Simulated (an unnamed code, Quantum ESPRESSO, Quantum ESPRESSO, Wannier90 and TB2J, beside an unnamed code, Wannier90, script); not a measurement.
**Mn3Pd: exchange couplings from Wannier functions**

How far can couplings from a Wannier model of Mn3Pd be trusted?

Main program and level: Quantum ESPRESSO, Wannier90 and TB2J, beside the unnamed code; PBE, plane waves, collinear spins.

In doubt: a PseudoDojo file used here is known to give poor structures and forces, which bears on pressures, cells, forces and phonons.

## 1. The starting structure

It takes space group Pm-3m (No. 221, cubic). Conventional cell: a = 3.856 Å, b = 3.856 Å, c = 3.856 Å, α = 90.00°, β = 90.00°, γ = 90.00°. Mn has 8 Mn at 2.73 Å and 4 Pd at 2.73 Å nearest. Nearest to Pd lie 12 Mn at 2.73 Å. invented: Ni3Pt (Pm-3m) with Pd for Pt, Mn for Ni. Farther neighbours are not listed.

Invented: Ni3Pt (Pm-3m) with Pd for Pt, Mn for Ni.

 

## 2. Self-consistent run

Isotropic couplings come from the two spin channels of a collinear state, so this run has no spin–orbit coupling. It also sets the energy scale for the windows.

Starting order: signs ++− on the magnetic atoms.

Input file scf.in:

```
&control
  calculation = 'scf', prefix = 'w', outdir = './tmp', pseudo_dir = './pseudo'
/
&system
  ibrav = 0, nat = 4, ntyp = 3
  ecutwfc = 82
  occupations = 'smearing', smearing = 'fd', degauss = 0.003675
  nbnd = 55
  nspin = 2
  starting_magnetization(1) = 0.350
  starting_magnetization(2) = -0.350
/
&electrons
  conv_thr = 1e-09, mixing_beta = 0.4, mixing_mode = 'plain', electron_maxstep = 100
/
CELL_PARAMETERS angstrom
 3.85645500 0.00000000 0.00000000
 0.00000000 3.85645500 0.00000000
 0.00000000 0.00000000 3.85645500
ATOMIC_SPECIES
 Mn1 1.0 Mn.upf
 Mn2 1.0 Mn.upf
 Pd 1.0 Pd.upf
ATOMIC_POSITIONS crystal
 Mn1 0.50000000 0.00000000 0.50000000
 Mn1 0.00000000 0.50000000 0.50000000
 Mn2 0.50000000 0.50000000 0.00000000
 Pd 0.00000000 0.00000000 0.00000000
K_POINTS automatic
 6 6 6 0 0 0
```

Command:

```bash
$ OMP_NUM_THREADS=1 mpirun -n 2 pw.x -nk 2 -in scf.in > scf.out
```

The program printed:

```text
[excerpt: banner, timings and solver notes left out]
Program PWSCF v.7.5 starts
     bravais-lattice index     =            0
     lattice parameter (alat)  =       7.2876  a.u.
     unit-cell volume          =     387.0449 (a.u.)^3
     number of atoms/cell      =            4
     number of atomic types    =            3
     number of electrons       =        63.00
     number of Kohn-Sham states=           55
     kinetic-energy cutoff     =      82.0000  Ry
     charge density cutoff     =     328.0000  Ry
     scf convergence threshold =      1.0E-09
     mixing beta               =       0.4000
     number of iterations used =            8  plain     mixing
     Exchange-correlation= PBE
                           (   1   4   3   4   0   0   0)
     celldm(1)=   7.287644  celldm(2)=   0.000000  celldm(3)=   0.000000
     celldm(4)=   0.000000  celldm(5)=   0.000000  celldm(6)=   0.000000
     crystal axes: (cart. coord. in units of alat)
               a(1) = (   1.000000   0.000000   0.000000 )
               a(2) = (   0.000000   1.000000   0.000000 )
               a(3) = (   0.000000   0.000000   1.000000 )
     reciprocal axes: (cart. coord. in units 2 pi/alat)
               b(1) = (  1.000000  0.000000  0.000000 )
               b(2) = (  0.000000  1.000000  0.000000 )
               b(3) = (  0.000000  0.000000  1.000000 )
     PseudoPot. # 1 for Mn read from file:
     ./pseudo/Mn.upf
     Pseudo is Norm-conserving + core correction, Zval = 15.0
     Generated using ONCVPSP code by D. R. Hamann
     PseudoPot. # 2 for Mn read from file:
     ./pseudo/Mn.upf
     Pseudo is Norm-conserving + core correction, Zval = 15.0
     Generated using ONCVPSP code by D. R. Hamann
     PseudoPot. # 3 for Pd read from file:
     ./pseudo/Pd.upf
     Pseudo is Norm-conserving + core correction, Zval = 18.0
     Generated using ONCVPSP code by D. R. Hamann
     atomic species   valence    mass     pseudopotential
     Mn1              15.00     1.00000     Mn( 1.00)
     Mn2              15.00     1.00000     Mn( 1.00)
     Pd               18.00     1.00000     Pd( 1.00)
     Starting magnetic structure
     atomic species   magnetization
     Mn1             0.350
     Mn2            -0.350
     Pd              0.000
[... cut ...]
    14.3806  14.3806  14.5305  14.5305  16.0169  16.2596  16.7053  16.7053
    17.4888  17.5031  18.2459  18.2459  18.5971  18.6287  20.2518  20.2518
    24.9401  25.4506  25.4506  25.6101  30.2189  30.9032  30.9032  31.5834
    35.2618  35.2618  35.9125  36.1141  36.2478  36.8054  36.8054
          k = 0.3333-0.5000 0.3333 (  4834 PWs)   bands (ev):
   -68.2546 -64.8047 -60.7500 -60.7500 -34.0191 -34.0181 -33.9419 -33.6502
   -33.6326 -33.6320 -29.5175 -29.4273 -29.4260 -29.4252 -29.3624 -29.2726
    11.7030  11.8491  11.9761  12.4898  13.4674  13.5714  13.5922  13.7659
    14.1975  14.2028  15.0549  15.0927  16.0177  16.2661  16.9673  17.0126
    17.4617  17.4937  18.6362  18.6710  18.7061  18.8797  19.8777  19.9141
    23.1168  23.2251  24.9428  25.1595  32.1730  32.5548  33.0833  33.6372
    33.9984  34.4844  35.6116  36.0358  36.6962  37.0092  37.3302
          k =-0.5000-0.5000 0.3333 (  4824 PWs)   bands (ev):
   -68.2546 -64.8047 -60.7500 -60.7500 -34.0257 -34.0257 -33.9422 -33.6504
   -33.6258 -33.6258 -29.5296 -29.4382 -29.4257 -29.4257 -29.3505 -29.2606
    11.7018  11.7740  11.7740  12.3845  13.4919  13.6100  13.8024  13.9470
    14.3827  14.3827  15.5408  15.5408  16.1129  16.4007  16.8328  16.8328
    17.1561  17.2233  18.4824  18.4824  18.7055  18.8297  19.6399  19.6399
    23.4652  23.7350  23.8432  23.8432  32.9536  33.2406  33.2406  33.6317
    35.4496  35.4496  35.7380  36.8086  37.3534  37.3534  37.4636
     the Fermi energy is    16.8044 ev
!    total energy              =    -924.50385378 Ry
     estimated scf accuracy    <          8.8E-10 Ry
     smearing contrib. (-TS)   =      -0.00219577 Ry
     internal energy E=F+TS    =    -924.50165801 Ry
     The total energy is F=E-TS. E is the sum of the following terms:
     one-electron contribution =    -361.24260735 Ry
     hartree contribution      =     215.25723229 Ry
     xc contribution           =    -152.17541342 Ry
     ewald contribution        =    -626.34086953 Ry
     total magnetization       =     2.91 Bohr mag/cell
     absolute magnetization    =    10.70 Bohr mag/cell
     convergence has been achieved in  16 iterations
     XML data file, charge density, pseudopotentials, collected wavefunctions
     Called by init_run:
     Called by electrons:
     Called by c_bands:
     Called by *egterg:
     Called by h_psi:
                                        0.00s GPU  (    1910 calls)
     General routines
     Parallel routines
=------------------------------------------------------------------------------=
   JOB DONE.
=------------------------------------------------------------------------------=
=------------------------------------------------------------------------------=
   JOB DONE.
=------------------------------------------------------------------------------=
```

Run time: 3.4 min. Hardware: 2 MPI ranks of Arm Neoverse V2, shared host; 6.8 min of CPU time.

Read from the output:

- Fermi energy: 16.80 eV
- magnetization: 2.91 μB
- absolute magnetization: 10.7 μB

Spin moment in the sphere by atom:

| atom | spin moment in the sphere (μB) |
| --- | --- |
| Mn1 | 3.24 |
| Mn2 | 3.24 |
| Mn3 | -3.66 |
| Pd4 | 0.09 |

The run ends ferrimagnetic, in the typed pattern.

## 3. Non-self-consistent run

This interface needs every point of a uniform mesh, without symmetry, and many empty states for the outer window.

Input file nscf.in:

```
&control
  calculation = 'nscf', prefix = 'w', outdir = './tmp', pseudo_dir = './pseudo', verbosity = 'low'
/
&system
  ibrav = 0, nat = 4, ntyp = 3
  ecutwfc = 82
  occupations = 'smearing', smearing = 'fd', degauss = 0.003675
  nbnd = 90
  nspin = 2
  starting_magnetization(1) = 0.350
  starting_magnetization(2) = -0.350
  nosym = .true., noinv = .true.
/
&electrons
  conv_thr = 1e-09, mixing_beta = 0.4, mixing_mode = 'plain', electron_maxstep = 100, diago_full_acc = .true.
/
CELL_PARAMETERS angstrom
 3.85645500 0.00000000 0.00000000
 0.00000000 3.85645500 0.00000000
 0.00000000 0.00000000 3.85645500
ATOMIC_SPECIES
 Mn1 1.0 Mn.upf
 Mn2 1.0 Mn.upf
 Pd 1.0 Pd.upf
ATOMIC_POSITIONS crystal
 Mn1 0.50000000 0.00000000 0.50000000
 Mn1 0.00000000 0.50000000 0.50000000
 Mn2 0.50000000 0.50000000 0.00000000
 Pd 0.00000000 0.00000000 0.00000000
K_POINTS crystal
64
 0.0000000000 0.0000000000 0.0000000000 0.01562500
 0.0000000000 0.0000000000 0.2500000000 0.01562500
 0.0000000000 0.0000000000 0.5000000000 0.01562500
 ... (the rest of the uniform mesh)
```

Command:

```bash
$ OMP_NUM_THREADS=1 mpirun -n 2 pw.x -nk 2 -in nscf.in > nscf.out
```

The program printed:

```text
[excerpt: banner, timings and solver notes left out]
[banner, memory and clock lines left out]
     bravais-lattice index     =            0
     lattice parameter (alat)  =       7.2876  a.u.
     unit-cell volume          =     387.0449 (a.u.)^3
     number of atoms/cell      =            4
     number of atomic types    =            3
     number of electrons       =        63.00
     number of Kohn-Sham states=           90
     kinetic-energy cutoff     =      82.0000  Ry
     charge density cutoff     =     328.0000  Ry
[...]
new r_m :   0.2917 (alat units)  2.1257 (a.u.) for type    3
     The potential is recalculated from file :
     ./tmp/w.save/charge-density
     Starting wfcs are   39 randomized atomic wfcs +   51 random wfcs
     Band Structure Calculation
     End of band structure calculation
     Number of k-points >= 100: set verbosity='high' to print the bands.
     the Fermi energy is    16.7119 ev
     (compare with:    16.8044 eV, computed in scf)
     XML data file, pseudopotentials, collected wavefunctions
                                        0.00s GPU  (    2473 calls)
                                        0.00s GPU  (    2473 calls)
```

Run time: 5.2 min. Hardware: 2 MPI ranks; 10 min of CPU time.

## 4. The interface to Wannier90, spin up

Overlaps and projections are written for Wannier90; the same call with spin_component = 'down' serves the other channel.

Input file pw2wan.in:

```
&inputpp
  outdir = './tmp', prefix = 'w', seedname = 'w_up'
  write_mmn = .true., write_amn = .true., spin_component = 'up'
/
```

Command:

```bash
$ OMP_NUM_THREADS=1 mpirun -n 2 pw2wannier90.x -in pw2wan.in > pw2wannier90_up.out
```

The program printed:

```text
[excerpt: banner, timings and solver notes left out]
[banner, memory and clock lines left out]
     Reading nscf_save data
     ./tmp/w.save/
     IMPORTANT: XC functional enforced from input :
     Exchange-correlation= PBE
                           (   1   4   3   4   0   0   0)
     Any further DFT definition will be discarded
     Please, verify this is what you really want
     Reading collected, re-writing distributed wavefunctions
      Spin CASE ( up )
  Wannier mode is: standalone
  -----------------
  *** Reading nnkp
  -----------------
[...]
[... cut ...]
    0.000000    0.000000    0.000000  2  4  1    1.000000
    0.000000    0.000000    0.000000  2  5  1    1.000000
  Reading data about k-point neighbours
  All neighbours are found
  Opening pp-files
  *** Compute  A projections
  Number of local k points =      128
  AMN calculated
  ---------------
  *** Compute  M
  ---------------
  Number of local k points =      128
  MMN calculated
  *** Orbital terms are not computed
  *** SHC terms are not computed
  ----------------
  *** Write bands
  ----------------
  *** Plot info is not printed
  *** Parity info is not printed
  ------------
  *** Stop pp
  ------------
     Internal routines:
     Internal routines:
```

Elapsed: 59 s, on 2 MPI ranks; 2 min of CPU time.

## 5. Wannier90, spin up

The subspace is chosen for smoothness across the zone with the frozen states kept; with no localisation steps the functions are the projections of the trial orbitals on that subspace.

Input file w_up.win:

```
num_wann = 36
num_bands = 74
exclude_bands = 1-16
dis_win_max = 62.84
dis_froz_max = 19.8
dis_num_iter = 200
dis_conv_tol = 1e-7
dis_mix_ratio = 0.8
num_iter = 0
conv_tol = 1e-6
conv_window = 4
num_print_cycles = 50
guiding_centres = true
write_hr = true
write_xyz = true
begin projections
f=0.500000,0.000000,0.500000:s;p;d
f=0.000000,0.500000,0.500000:s;p;d
f=0.500000,0.500000,0.000000:s;p;d
f=0.000000,0.000000,0.000000:s;p;d
end projections
begin unit_cell_cart
ang
 3.85645500 0.00000000 0.00000000
 0.00000000 3.85645500 0.00000000
 0.00000000 0.00000000 3.85645500
end unit_cell_cart
begin atoms_frac
Mn 0.50000000 0.00000000 0.50000000
Mn 0.00000000 0.50000000 0.50000000
Mn 0.50000000 0.50000000 0.00000000
Pd 0.00000000 0.00000000 0.00000000
end atoms_frac
mp_grid = 4 4 4
begin kpoints
 0.0000000000 0.0000000000 0.0000000000
 0.0000000000 0.0000000000 0.2500000000
 0.0000000000 0.0000000000 0.5000000000
 ... (the rest of the uniform mesh)
end kpoints
```

Command:

```bash
$ OMP_NUM_THREADS=1 mpirun -n 2 wannier90.x w_up > wannier90_up.out
```

The program printed:

```text
[excerpt: banners, tables of k-points and intermediate centres left out]
                                    SYSTEM
                                    ------
                              Lattice Vectors (Ang)
                    a_1     3.856455   0.000000   0.000000
                    a_2     0.000000   3.856455   0.000000
                    a_3     0.000000   0.000000   3.856455
                   Unit Cell Volume:      57.35414  (Ang^3)
                        Reciprocal-Space Vectors (Ang^-1)
                    b_1     1.629265   0.000000   0.000000
[...]
 All done: wannier90 exiting
```

This step gave:

```
gauge-invariant spread : 22.81 Å²
diagonal spread        : 0 Å²
off-diagonal spread    : 17.78 Å²
total spread           : 40.59 Å²
```

Interpolated by postw90 (geninterp) along a path through the zone, the model misses the run's bands near the Fermi energy by 4.1 meV r.m.s. (26 meV at most).

## 6. Wannier90, spin down

w_dn.win is the same file as w_up.win; the overlaps are those of the other spin channel.

Command:

```bash
$ OMP_NUM_THREADS=1 mpirun -n 2 wannier90.x w_dn > wannier90_dn.out
```

The program printed:

```text
[excerpt: banners, tables of k-points and intermediate centres left out]
                                    SYSTEM
                                    ------
                              Lattice Vectors (Ang)
                    a_1     3.856455   0.000000   0.000000
                    a_2     0.000000   3.856455   0.000000
                    a_3     0.000000   0.000000   3.856455
                   Unit Cell Volume:      57.35414  (Ang^3)
                        Reciprocal-Space Vectors (Ang^-1)
                    b_1     1.629265   0.000000   0.000000
[...]
 All done: wannier90 exiting
```

Read from the output:

```
gauge-invariant spread : 23.03 Å²
diagonal spread        : 0 Å²
off-diagonal spread    : 18.02 Å²
total spread           : 41.05 Å²
```

Interpolated by postw90 (geninterp) along a path through the zone, the model misses the run's bands near the Fermi energy by 4.5 meV r.m.s. (22 meV at most).

(Continued in part 2 of 2.)

[Logs and program files are shortened in this print: banners, set-up blocks, solver, clock and traceback lines can be left out without a mark of their own.]

[Logs are printed without paths, hosts, clocks, repeated set-up lines and the standing remarks that a program may print on its own settings, such as how far it seeks lower states.]

[Hosts, paths, dates, database ids (printed as entryN), source tags and the programs' standing remarks are cut or masked in the printed files.]

[Where a cell is said to come from a database of computed structures, the database is the Materials Project.]

[Lattice constants of own cells that a recipe calls measured were typed without a cited source.]
